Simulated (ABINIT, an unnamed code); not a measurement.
# Excitons of BeS (F-43m): kernels and approximations, part 2 of 2

Wanted: excitons and ε₂ of BeS (F-43m), with cost.

ABINIT 10.8.3.22 (patched build) and the unnamed code; PBE and many-body steps on it, plane waves. Known limits of the many-body steps: not at the basis limit; coarse k mesh; bindings not settled in the k mesh.

So far. Step 13 (Empty states on the mesh, 8×8×8 mesh, 19 bands): On this mesh the gap is 3.162 eV.

The database entry behind the starting cell differs from later determinations by our own check (0.1 to 0.3 % short, probably kX units), so it need not match the best structure at ambient conditions.

## Step 14: Denser, shifted k mesh (8×8×8)

This step: Bethe-Salpeter equation on PBE with a scissors shift, plane waves, norm-conserving pseudopotentials.

run.abi

```
acell 3*1.0 Angstrom
rprim 
  0.000000000000 2.425000000000 2.425000000000
  2.425000000000 -0.000000000000 2.425000000000
  2.425000000000 2.425000000000 -0.000000000000
ntypat 2
znucl 4 16
natom 2
typat 1 2
xred 
  0.000000000000 0.000000000000 0.000000000000
  0.250000000000 0.250000000000 0.250000000000
pp_dirpath "pseudos"
pseudos "Be.upf, S.upf"
ecut 38
ngkpt 8 8 8
nshiftk 1
shiftk 0.11 0.21 0.31
kptopt 3
chksymbreak 0
istwfk *1
occopt 1
irdwfk 1
optdriver 99
bs_calctype 1
mbpt_sciss 1.258 eV
bs_loband 3
nband 9
bs_exchange_term 1
bs_coulomb_term 21
bs_coupling 0
bs_algorithm 2
bs_freq_mesh 0 13 0.1 eV
zcut 0.15 eV
ecuteps 3
ecutwfn 19
inclvkb 2
mdf_epsinf 5.27
irdden 1
bs_haydock_niter 300
bs_haydock_tol -0.02 0
indata_prefix "in"
outdata_prefix "out"
tmpdata_prefix "tmp"
```

On the command line:

```console
> abinit run.abi > log
```

Numbers from this step:

| Quantity | Value |
| --- | --- |
| direct gap of the transition levels | 6.894 eV |
| transitions in the window | 6144 |
| Coulomb term of one mesh cell | 0.3174 eV |

Mean over the three Cartesian directions of q; broadening 0.15 eV; transition window only. Limits: finite bands, cutoff and mesh; exciton not shown settled in the k mesh. The ε₂ by photon energy; read off at these points:

```csv
photon energy (eV),BSE,no electron-hole interaction,"Kohn-Sham, no shift"
0.000,0,0,0
0.250,0.00563,0.00388,0.00633
0.500,0.0113,0.0078,0.0128
0.750,0.0172,0.0118,0.0194
1.000,0.0234,0.0159,0.0263
1.250,0.0298,0.0203,0.0337
1.500,0.0368,0.0248,0.0416
1.750,0.0443,0.0297,0.0504
2.000,0.0525,0.0349,0.06
2.250,0.0618,0.0406,0.0709
2.500,0.0723,0.0468,0.0834
2.750,0.0843,0.0537,0.0979
3.000,0.0982,0.0615,0.115
3.250,0.115,0.0703,0.136
3.500,0.134,0.0804,0.161
3.750,0.159,0.0922,0.193
4.000,0.188,0.106,0.234
4.250,0.227,0.122,0.290
4.500,0.277,0.142,0.367
4.750,0.345,0.167,0.483
5.000,0.440,0.198,0.671
5.250,0.584,0.239,1.04
5.500,0.812,0.293,2.01
5.750,1.23,0.370,5.23
6.000,2.10,0.483,9.10
6.250,4.83,0.671,12.1
6.500,16.9,1.02,15.2
6.700,24.6,1.67,17.3
6.750,23.8,2.01,17.9
6.900,21.5,3.54,19.5
7.000,20,5.14,19.3
7.250,19.0,8.92,12.8
7.500,15.2,11.9,12.5
7.750,12.1,15.1,12.5
8.000,7.85,17.8,10.8
8.200,6.61,19.7,11.0
8.250,6.82,19.0,10.9
8.500,8.44,12.8,10.1
8.750,6.75,12.5,8.56
9.000,6.36,12.6,7.10
9.250,6.22,10.9,5.41
9.500,5.79,10.9,4.19
9.750,5.11,10.1,3.40
10.000,4.27,8.58,2.86
10.250,3.27,7.16,2.54
10.500,2.82,5.43,2.47
10.750,2.43,4.23,2.52
11.000,2.22,3.43,2.56
11.250,2.13,2.87,2.28
11.500,2.16,2.55,1.94
11.750,2.17,2.46,1.79
12.000,2.22,2.52,1.55
12.250,1.97,2.55,1.47
12.500,1.74,2.28,1.31
12.750,1.63,1.96,1.13
13.000,1.53,1.81,0.930
```

## Step 15: First band above the last

run.abi, as its differences from that of step 14:

```diff
@@ -15,6 +15,6 @@
 ecut 38
-ngkpt 8 8 8
+ngkpt 4 4 4
 nshiftk 1
-shiftk 0.11 0.21 0.31
-kptopt 3
+shiftk 0 0 0
+kptopt 1
 chksymbreak 0
@@ -26,17 +26,14 @@
 mbpt_sciss 1.258 eV
-bs_loband 3
-nband 9
+bs_loband 8
+nband 7
 bs_exchange_term 1
-bs_coulomb_term 21
+bs_coulomb_term 11
 bs_coupling 0
-bs_algorithm 2
-bs_freq_mesh 0 13 0.1 eV
+bs_algorithm 1
+bs_freq_mesh 0 10 0.1 eV
 zcut 0.15 eV
-ecuteps 3
+ecuteps 4
 ecutwfn 19
 inclvkb 2
-mdf_epsinf 5.27
-irdden 1
-bs_haydock_niter 300
-bs_haydock_tol -0.02 0
+irdscr 1
 indata_prefix "in"
```

On the command line:

```console
> abinit run.abi > log
```

The run stopped with an error.

The program's words: Wrong number of transitions: my_hsize= 0

The fault put into this input: a window without a filled band.

## Step 16: The runs together

```csv
run,mesh,transitions,broadening (eV),direct gap (eV),lowest state (eV),binding (eV),mesh cell's term (eV),tallest peak (eV),height
excitons,4×4×4,768,0.15,6.923,6.268,0.654,0.584,6.30,43.9
triplet (no exchange term),4×4×4,768,0.15,6.923,6.130,0.792,0.584,-,-
beyond Tamm-Dancoff,4×4×4,768,0.15,6.923,6.270,0.653,0.584,6.30,42.8
RPA with local fields (no direct term),4×4×4,768,0.15,6.923,-,-,-,8.00,24.1
model screening,4×4×4,768,0.15,6.923,-,-,0.635,6.30,34.8
"denser, shifted k mesh (6×6×6)",6×6×6,2592,0.15,6.884,-,-,0.423,6.60,26.1
"denser, shifted k mesh (8×8×8)",8×8×8,6144,0.15,6.894,-,-,0.317,6.70,24.6
```

## Step 17: Outcome

- excitons: lowest state 6.268 eV (not settled in the k mesh)
- triplet (no exchange term): lowest state 6.130 eV (not settled in the k mesh)
- beyond Tamm-Dancoff: lowest state 6.270 eV (not settled in the k mesh)
- RPA with local fields (no direct term): tallest peak 8.0 eV
- model screening: tallest peak 6.3 eV
- denser, shifted k mesh (6×6×6): tallest peak 6.6 eV
- denser, shifted k mesh (8×8×8): tallest peak 6.7 eV

On the 4×4×4 mesh the lowest exciton lies at 6.268 eV, 0.654 eV below the direct gap; one cell of the mesh carries a screened Coulomb term of 0.58 eV, so this binding is not shown settled. The rigid shift leaves the direct gap −0.31 eV from the G0W0 value, so all exciton energies with it are off by about as much; bindings are little touched. Triplet (no exchange term), against «excitons (4×4×4)»: the lowest state moves by −0.138 eV (keys changed: bs_exchange_term and bs_freq_mesh). Triplets are dark. Beyond Tamm-Dancoff, against «excitons (4×4×4)»: the lowest state stays within 0.01 eV (keys changed: bs_coupling and bs_freq_mesh). RPA with local fields (no direct term), against «excitons (4×4×4)»: the tallest peak goes from 6.30 eV to 8.00 eV (keys changed: bs_coulomb_term, bs_algorithm, bs_haydock_niter and bs_haydock_tol). Model screening, against «excitons (4×4×4)»: the tallest peak stays (keys changed: bs_coulomb_term, bs_algorithm, irdscr, mdf_epsinf, irdden, bs_haydock_niter and bs_haydock_tol). Denser, shifted k mesh (6×6×6), against «model screening (4×4×4)»: the tallest peak goes from 6.30 eV to 6.60 eV (keys changed: ngkpt, shiftk, kptopt and ecuteps). Denser, shifted k mesh (8×8×8), against «denser, shifted k mesh (6×6×6)»: the tallest peak goes from 6.60 eV to 6.70 eV (keys changed: ngkpt). For «beyond Tamm-Dancoff» the program prints the energy to 0.01 eV alone, so further digits and smaller shifts mean nothing. A rigid shift treats all transitions alike. In the G0W0 table the openings from the upper filled bands to the empty bands at the same k run from +1.48 to +1.78 eV (median +1.78), where the shift is +1.26 eV, so peaks stand off by such differences. Lines within a few meV of each other can be one level split by numerical noise, or distinct levels. Screening is static and electronic alone, and only transitions inside the band window count. The 4×4×4 mesh is coarse for this cell, which bears on the long-range parts of exchange and screening.

[Paths, hosts, dates, memory and timing lines, banners, echoed tables and standing remarks are left out of the program output.]

[Logs are printed without paths, hosts, clocks, repeated set-up lines and the standing remarks that a program may print on its own settings, such as how far it seeks lower states.]

[Runs of the session that timed out or met a known fault of the program may be left out.]

[Hosts, paths, dates, database ids (printed as entryN), source tags and the programs' standing remarks are cut or masked in the printed files.]

[G0W0 gaps are taken among the corrected bands and points alone; a level outside them can change the order at an edge.]

[Where the unnamed code stands beside ABINIT at settings called matched, ABINIT's density can come from a denser mesh and the files from another edition; pairs whose starting gaps differed by over 0.03 eV were left out, so agreement reads better than it is.]
